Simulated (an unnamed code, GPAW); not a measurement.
## MoS2: converging an optical spectrum

Which mesh, basis and number of bands does the spectrum of MoS2 need? The cell is first relaxed with the unnamed code.

Method: DFT, PBE, plane-wave PAW (GPAW data sets), scalar-relativistic, RPA, optical limit, in GPAW 26.7.0.

## 1. The structure

The cell holds 3 atoms: 1 Mo and 2 S. Cell: a = 3.160 Å, b = 3.160 Å, c = 29.962 Å, α = 90.0°, β = 90.0°, γ = 60.0°. It derives from MoS2. One layer cut from layered MoS2. Vacuum lies along c. The height across the vacuum is the one that the program set for its solve, not the one typed.

## 2. Relaxation

The structure was built or cut out here, so it is relaxed before any spectrum is computed.

input.yaml reads:

```yaml
crystal:
  lattice:
    - [3.1600000023, 0.0, 0.0]
    - [1.5800000012, 2.736640278, 0.0]
    - [0.0, 0.0, 19.08115]
  atoms:
    - { symbol: Mo, position: [0.6666666667, 0.6666666667, 0.50016115] }
    - { symbol: S, position: [0.0, 0.0, 0.41926194] }
    - { symbol: S, position: [0.0, 0.0, 0.58073806] }
  periodic: [true, true, false]
kpoints:
  mp_grid: { grid: [9, 9, 1] }
scf:
  occupations: { method: fermi_dirac, width: 0.05 }
hamiltonian:
  xc: pbe
output:
  forces: true
  stress: true
relax:
  f_tol: 0.02
  max_steps: 50
  cell: {}
```

The run is started by

```console
dft run input.yaml --threads 1 --pin off --max-ram 5120MiB --backend cpu --events-out ev --progress --plain --runs-dir out
```

Numbers of over 12 decimals in the logs are rounded to 6 here.

What it wrote:

```text
[...]
cell:  # Å, volume = 263.1782 Å³
    - [3.184726, -2.9093365232804837e-11, 0]
    - [1.592363, 2.758054, 0]
    - [0, 0, 29.962300134276]
  atoms:
    - { symbol: Mo, position: [0.666667, 0.666667, 0.318453] }
    - { symbol: S, position: [-9.251858538650677e-17, -1.4391779949442984e-17, 0.266297] }
    - { symbol: S, position: [-9.251858538650677e-17, -1.4391779949442984e-17, 0.370610] }
[key lines of the parts left out:]
SCF converged after 8 iterations
Free energy (F): -6762.815948 eV
Fermi energy:    -5.101774 eV
P = ½ c Tr σ = -0.0058 N/m
```

The job ended after 27 s (1 thread of Arm Neoverse V1, shared host; peak memory 0.41 GiB).

The relaxation ends with a largest force component of 0.0011 eV/Å.

## 3. Ground state

First the ground state: is it a metal or has it a gap?

The cell differs from the one that the last finished run ended in (c 29.962 → 19.081 Å).

gs.py reads:

```python
from ase import Atoms
from ase.dft.bandgap import bandgap
from gpaw import GPAW, PW, FermiDirac

atoms = Atoms(['Mo', 'S', 'S'],
              cell=[[3.184726186762, 0.000000000000, 0.000000000000],
                    [1.592363093381, 2.758053781833, 0.000000000000],
                    [0.000000000000, 0.000000000000, 19.081150000000]],
              scaled_positions=[[0.666666666667, 0.666666666667, 0.500000000000],
                                [1.000000000000, 1.000000000000, 0.418100767300],
                                [1.000000000000, 1.000000000000, 0.581899232700]],
              pbc=[True, True, False])
atoms.calc = GPAW(mode=PW(500), xc='PBE', kpts={'size': (9, 9, 1), 'gamma': True},
                  occupations=FermiDirac(0.05), maxiter=150, txt='gs.txt')
print('energy (eV)', atoms.get_potential_energy())
print('Fermi level (eV)', atoms.calc.get_fermi_level())
print('valence electrons', atoms.calc.get_number_of_electrons())
print('gap (eV)', bandgap(atoms.calc, output=None)[0])
print('direct gap (eV)', bandgap(atoms.calc, direct=True, output=None)[0])
atoms.calc.write('gs.gpw')
```

The run is started by

```console
OMP_NUM_THREADS=1 python gs.py
```

What it wrote:

```text
__  _  _
 | _ |_)|_||  |
 |__||  | ||/\| - 26.7.0

Versions:
  Python: 3.12.14
  ASE:    3.29.0
  Numpy:  2.5.5
  Scipy:  1.18.1
  Libxc:  7.0.0

Input parameters:
  mode=PW(ecut=500.0),
  kpts=MonkhorstPack(size=(9, 9, 1), gamma=True),
  maxiter=150,
  occupations=Occupations(name='fermi-dirac', width=0.05, fixmagmom=False),
  xc=XC(name='PBE')

Diagonalizing LCAO Hamiltonian
Converting LCAO to pw mode

            S

[...]
|         18 |         4.005 |     0.000 |
|         19 |         4.521 |     0.000 |

Gap: 1.639 eV
Transition (v -> c):
  (s=0, k=0, n=12, [0.00, 0.00, 0.00]) -> (s=0, k=4, n=13, [0.33, -0.33, 0.00])
Direct/indirect transitions are different
Direct gap: 1.658 eV
Transition at: (s=0, k=4, n=12, [0.33, -0.33, 0.00])
vacuum-level: 4.303  # V

--- standard output ---
energy (eV) -22.112213
Fermi level (eV) -0.813532
valence electrons 26.0
gap (eV) 1.638769
direct gap (eV) 1.658202
[key lines of the parts left out:]
Converged in 11 steps
Free energy:     -22.112213
dipole moment: (-7.328378, 19.385078, 0.000005)  # |e|*Ang
```

There is a gap, 1.64 eV on this mesh (points off the mesh can give less), so no carriers' term is needed.

## 4. Bands for the response

The response needs many more empty bands than the density does.

nscf.py reads:

```python
from ase.dft.bandgap import bandgap
from gpaw import GPAW, FermiDirac

calc = GPAW('gs.gpw').fixed_density(kpts={'size': (21, 21, 1), 'gamma': True}, nbands=58, convergence={'bands': 52},
                                    occupations=FermiDirac(0.001), txt='nscf.txt')
print('gap (eV)', bandgap(calc, output=None)[0])
print('direct gap (eV)', bandgap(calc, direct=True, output=None)[0])
print('top band over the Fermi level (eV)', min(calc.get_eigenvalues(kpt=k)[51] for k in range(len(calc.get_ibz_k_points()))) - calc.get_fermi_level())
calc.write('full.gpw', mode='all')
```

The run is started by

```console
OMP_NUM_THREADS=1 python nscf.py
```

What it wrote:

```text
Diagonalizing LCAO Hamiltonian
Converting LCAO to pw mode
convergence criteria:
- Maximum integral of absolute [eigenst]ate change: 4e-08 eV^2 / valence electron
maximum number of iterations: 150

SCF iterations
|iter     |      energy | eigst |  dens |
|iter:   1||             | +3.56 |       |
|iter:   2||             | +2.23 |       |
|iter:   3||             | +1.28 |       |
[...]
|iter:  14||             | -6.47 |       |
|iter:  15||             | -7.04 |       |
|iter:  16||             | -7.48c|       |
SCF steps: 16
  __  _  _
 | _ |_)|_||  |
 |__||  | ||/\| - 26.7.0

Versions:
  Python: 3.12.14
  ASE:    3.29.0
  Numpy:  2.5.5
  Scipy:  1.18.1
  Libxc:  7.0.0

Input parameters:
  mode=PW(ecut=500.0),
  convergence={'bands': 52},
  gpts=array([ 18,  18, 100]),
  kpts=MonkhorstPack(size=(21, 21, 1), gamma=True),
  maxiter=150,
  nbands=58,
  occupations=Occupations(name='fermi-dirac', width=0.001, fixmagmom=False),
  parallel={},
  xc=XC(name='PBE')

--- standard output ---
gap (eV) 1.638769
direct gap (eV) 1.658202
top band over the Fermi level (eV) 20.523765
```

## 5. Dielectric function, RPA

Local fields let the induced charge screen the field inside the cell, which as a rule lowers ε, most along directions where the density is uneven.

df.py reads:

```python
from gpaw.response.df import DielectricFunction

df = DielectricFunction('full.gpw', frequencies={'type': 'nonlinear', 'domega0': 0.03, 'omega2': 8},
                        ecut=60,
                        eta=0.15,
                        nbands=52,
                        truncation='2D',
                        txt='df.txt')
for direction in ['x']:
    df.get_polarizability(xc='RPA', direction=direction, filename=f'df_{direction}.csv')
```

The run is started by

```console
OMP_NUM_THREADS=1 python df.py
```

What it wrote:

```text
Using integrator: PointIntegrator
NonLinearFrequencyDescriptor(from 0.000 to 86.247 eV, 527 points)
Nonperiodic BCs:  [False False  True]
Using integrator: PointIntegrator
NonLinearFrequencyDescriptor(from 0.000 to 86.247 eV, 527 points)
Nonperiodic BCs:  [False False  True]

Calculating chi0 body with:
    Ground state adapter containing:
    Number of spins: 1
    Number of kpoints: 441
    Number of irreducible kpoints: 48
    Number of completely occupied states: 13
    Number of partially occupied states: 13

    Linear response parametrization:
    q_c: [0.0, 0.0, 0.0]
[...]
Calculating chi0 optical extensions with:
    Ground state adapter containing:
    Number of spins: 1
    Number of kpoints: 441
    Number of irreducible kpoints: 48
    Number of completely occupied states: 13
    Number of partially occupied states: 13

    Linear response parametrization:
    Number of frequency points: 527
    Planewave cutoff: 60.0
    Number of bands: 52
    Number of planewaves: 157
    Broadening (eta): 0.15
Integrating chi0 head and wings.

Symmetries of q_c:
    Direct symmetries (Uq -> q): 12
    Indirect symmetries (TUq -> q): 12
In total 24 allowed symmetries.

48 groups of equivalent kpoints. 89.115646% reduction.

Integral kind: spectral function wings
```

Values under the direct gap are tails of Lorentzian lines. Table of absorbance of the free sheet, E ∥ x by photon energy; read off at these points:

```csv
photon energy (eV),"absorbance of the free sheet, E ∥ x (%)"
0.00,0
0.50,0.0292
1.00,0.153
1.50,0.775
2.00,3.15
2.50,8.27
2.94,19.1
3.00,18.7
3.50,14.5
4.00,13.4
4.24,15.3
4.50,13.9
5.00,13.1
5.50,10.9
6.00,12.3
6.23,13.1
6.50,10.4
7.00,8.43
7.50,8.01
8.00,5.40
8.50,4.93
9.00,7.03
9.50,7.55
10.00,8.73
10.50,12.0
10.74,12.5
11.00,12.1
11.50,10.1
12.00,10.4
12.50,8.55
13.00,7.92
13.50,8.02
14.00,7.29
14.50,6.91
```

The most distinct maxima of the absorbance of the free sheet, E ∥ x lie at 2.94, 6.23 and 10.74 eV, the highest at 2.94 eV. 

## 6. K-mesh of the sum at mesh points

A plain sum over mesh points converges slowly, because sharp features of the joint density of states are sampled at few places.

df.py is that of step 5.

Each run of this series follows a band step on its own mesh, and only the first axis is run.

```csv
k-mesh of the sum at mesh points,static polarisability along x (Å),against the last (%),curve against the last (%)
9×9×1,6.139,+0.54,9.7
12×12×1,6.111,+0.07,5.7
15×15×1,6.107,+0.01,2.9
21×21×1,6.106,+0.00,0.0
```

The curve's departure is the area between Im ε of a run and of the last, over the area under the last, as far as both reach.

The absorbance of the free sheet has structure finer than the step of the table below, so its rows give means over 0.5 eV, whole bins alone (the curve runs from 0 to 15.0 eV). Peaks (eV: height): 9×9×1 2.94: 19.7, 4.33: 16.8, 5.03: 16.0, 6.18: 13.9, 10.45: 14.0; 15×15×1 2.94: 19.1, 6.18: 13.0, 10.81: 12.9; 21×21×1 2.94: 19.1, 6.23: 13.1, 10.74: 12.5.

The runs together. Table of absorbance of the free sheet by photon energy; means over each step:

```csv
photon energy (eV),9×9×1 (%),15×15×1 (%),21×21×1 (%)
0.5,0.0343,0.0327,0.0327
1.0,0.186,0.167,0.166
1.5,1.33,0.946,0.961
2.0,2.56,3.36,3.36
2.5,9.37,8.95,8.93
3.0,17.6,17.3,17.3
3.5,13.3,14.4,14.4
4.0,15.0,14.2,14.3
4.5,13.9,14.4,14.2
5.0,13.6,12.6,12.6
5.5,9.45,10.9,11.1
6.0,13.3,12.4,12.3
6.5,10.6,10.7,10.7
7.0,8.22,8.50,8.37
7.5,7.97,7.70,7.87
8.0,5.68,5.76,5.66
8.5,4.87,5.13,5.19
9.0,7.66,7.10,7.04
9.5,7.07,7.82,7.74
10.0,8.87,8.94,9.02
10.5,12.6,11.8,11.9
11.0,11.4,12.1,12.1
11.5,10.2,10.3,10.2
12.0,10.6,9.84,10.0
12.5,8.61,8.88,8.71
13.0,7.52,7.96,8.07
13.5,8.35,8.00,8.03
14.0,7.00,7.49,7.26
14.5,7.05,6.44,6.68
```

Even the cheapest run, 9×9×1, lies within 1 % of the last. The whole curve is within 5 % from 15×15×1 on.

## 7. Number of bands

Each empty band adds transitions at higher energy and a little to the static response.

Changes to df.py since step 6:

```diff
@@ -5,3 +5,3 @@
                         eta=0.15,
-                        nbands=52,
+                        nbands=16,
                         truncation='2D',
```

The other runs of the series differ from it in this setting alone.

```csv
number of bands,static polarisability along x (Å),against the last (%),main peak (eV)
16 bands,5.162,-15.46,2.96
19 bands,5.629,-7.82,2.96
25 bands,5.997,-1.79,2.95
36 bands,6.085,-0.35,2.95
52 bands,6.106,+0.00,2.94
```

The runs together. Absorbance of the free sheet against photon energy; read off at these points:

```csv
photon energy (eV),16 bands (%),25 bands (%),52 bands (%)
0.00,0,0,0
0.20,0.00420,0.00436,0.00440
0.40,0.0173,0.0180,0.0181
0.60,0.0415,0.0431,0.0435
0.80,0.0812,0.0842,0.0851
1.00,0.146,0.151,0.153
1.20,0.259,0.268,0.271
1.40,0.495,0.512,0.519
1.60,1.16,1.21,1.23
1.80,2.51,2.60,2.64
2.00,3.01,3.10,3.15
2.20,4.16,4.29,4.36
2.40,5.78,5.93,6.04
2.60,10.8,11.0,11.2
2.80,16.4,16.6,16.8
2.94,19.1,19.0,19.1
3.00,18.8,18.7,18.7
3.20,15.5,15.4,15.3
3.40,14.6,14.5,14.5
3.60,14.3,14.2,14.2
3.80,14.6,14.6,14.6
4.00,13.0,13.4,13.4
4.20,14.3,15.3,15.3
4.40,13.4,14.5,14.5
4.60,12.8,14.1,14.1
4.80,11.3,12.5,12.5
5.00,11.9,13.1,13.1
5.20,10.7,11.9,11.9
5.40,9.81,11.1,11.0
5.60,9.39,10.9,10.9
5.80,10.2,11.7,11.7
```

From 36 bands on, the result stays within 1 % of the last run.

## 8. Local-field cutoff

This series holds local fields. The dielectric matrix grows with this cutoff, and its cost grows faster.

Changes to df.py since step 7:

```diff
@@ -3,5 +3,5 @@
 df = DielectricFunction('full.gpw', frequencies={'type': 'nonlinear', 'domega0': 0.03, 'omega2': 8},
-                        ecut=60,
+                        ecut=10,
                         eta=0.15,
-                        nbands=16,
+                        nbands=52,
                         truncation='2D',
```

The other runs of the series differ from it in this setting alone.

```csv
local-field cutoff,static polarisability along x (Å),against the last (%),main peak (eV),curve against the last (%)
10 eV,6.562,+10.52,2.83,17.7
20 eV,6.501,+9.49,2.83,14.7
40 eV,6.147,+3.53,2.92,6.7
60 eV,6.106,+2.84,2.94,4.6
100 eV,5.938,+0.00,3.00,0.0
```

The runs together. The absorbance of the free sheet by photon energy; read off at these points:

```csv
photon energy (eV),10 eV (%),40 eV (%),100 eV (%)
0.00,0,0,0
0.50,0.0331,0.0297,0.0278
1.00,0.177,0.156,0.145
1.50,0.940,0.799,0.731
2.00,3.86,3.26,2.96
2.50,11.1,8.75,7.41
2.82,18.9,17.8,16.0
2.90,18.3,18.8,18.1
3.00,15.9,18.1,19.2
3.50,14.0,14.4,14.5
4.00,13.4,13.5,12.8
4.24,15.6,15.4,14.7
4.50,14.5,14.1,13.4
5.00,14.6,13.4,12.4
5.50,12.4,11.2,10.6
6.00,13.4,12.3,12.0
6.50,10.2,10.3,10.7
7.00,8.68,8.41,8.65
7.50,8.17,7.88,8.40
8.00,5.29,5.21,5.79
8.50,4.98,4.85,5.06
9.00,7.57,7.01,7.10
9.50,8.69,7.47,7.66
10.00,11.1,8.61,8.82
10.50,15.4,11.7,12.1
10.66,16.0,12.1,12.5
10.74,16.0,12.2,12.6
11.00,14.8,12.0,12.2
11.50,12.0,10.1,10.2
12.00,12.8,10.4,10.4
12.50,10.6,8.58,8.64
13.00,9.36,7.92,7.98
13.50,9.80,7.96,8.18
14.00,8.54,7.35,7.40
14.50,8.11,6.97,6.96
```

The last two runs still differ by 2.8 %, so the local-field cutoff isn't converged to 1 % within this series. The whole curve is within 5 % from 60 eV on.

## 9. Summary of results

```json
{
 "k-mesh of the sum at mesh points": "9×9×1 (6.139 Å)",
 "number of bands": "36 bands (6.085 Å)",
 "local-field cutoff": "not converged (5.938 Å)"
}
```

Settings that hold the static response within 1 %: number of bands: 36 bands; k-mesh of the sum at mesh points: 9×9×1. Not converged here: local-field cutoff. The static response is most sensitive to the number of bands, where the cheapest run is off by 15.5 %. For the whole curve within 5 %: k-mesh of the sum at mesh points: 15×15×1; local-field cutoff: 60 eV. Converging each setting alone doesn't prove that they hold together. Convergence concerns the numerics only. Excitons and phonon-assisted transitions are missing; PBE gaps are as a rule too small, which pulls the onset down and the polarisability up. The sum runs over mesh points, so small or evenly spaced maxima can still be ripples of the mesh. GPAW gives the polarisability directly, with the Coulomb interaction cut off across the sheet. In this version of GPAW the matrix elements of the optical limit are incomplete, which can lower ε − 1 by up to a tenth where first-row anions or d states rule, and shift it by more in d metals. Besides steps told in other documents, this task had 1 step that the program refused or didn't finish; those not told in a step above aren't shown.

[Machine, clock and banner lines and Python warnings are left out of the logs.]

[Logs are printed without paths, hosts, clocks, repeated set-up lines and the standing remarks that a program may print on its own settings, such as how far it seeks lower states.]

[Hosts, paths, dates, database ids (printed as entryN), source tags and the programs' standing remarks are cut or masked in the printed files.]
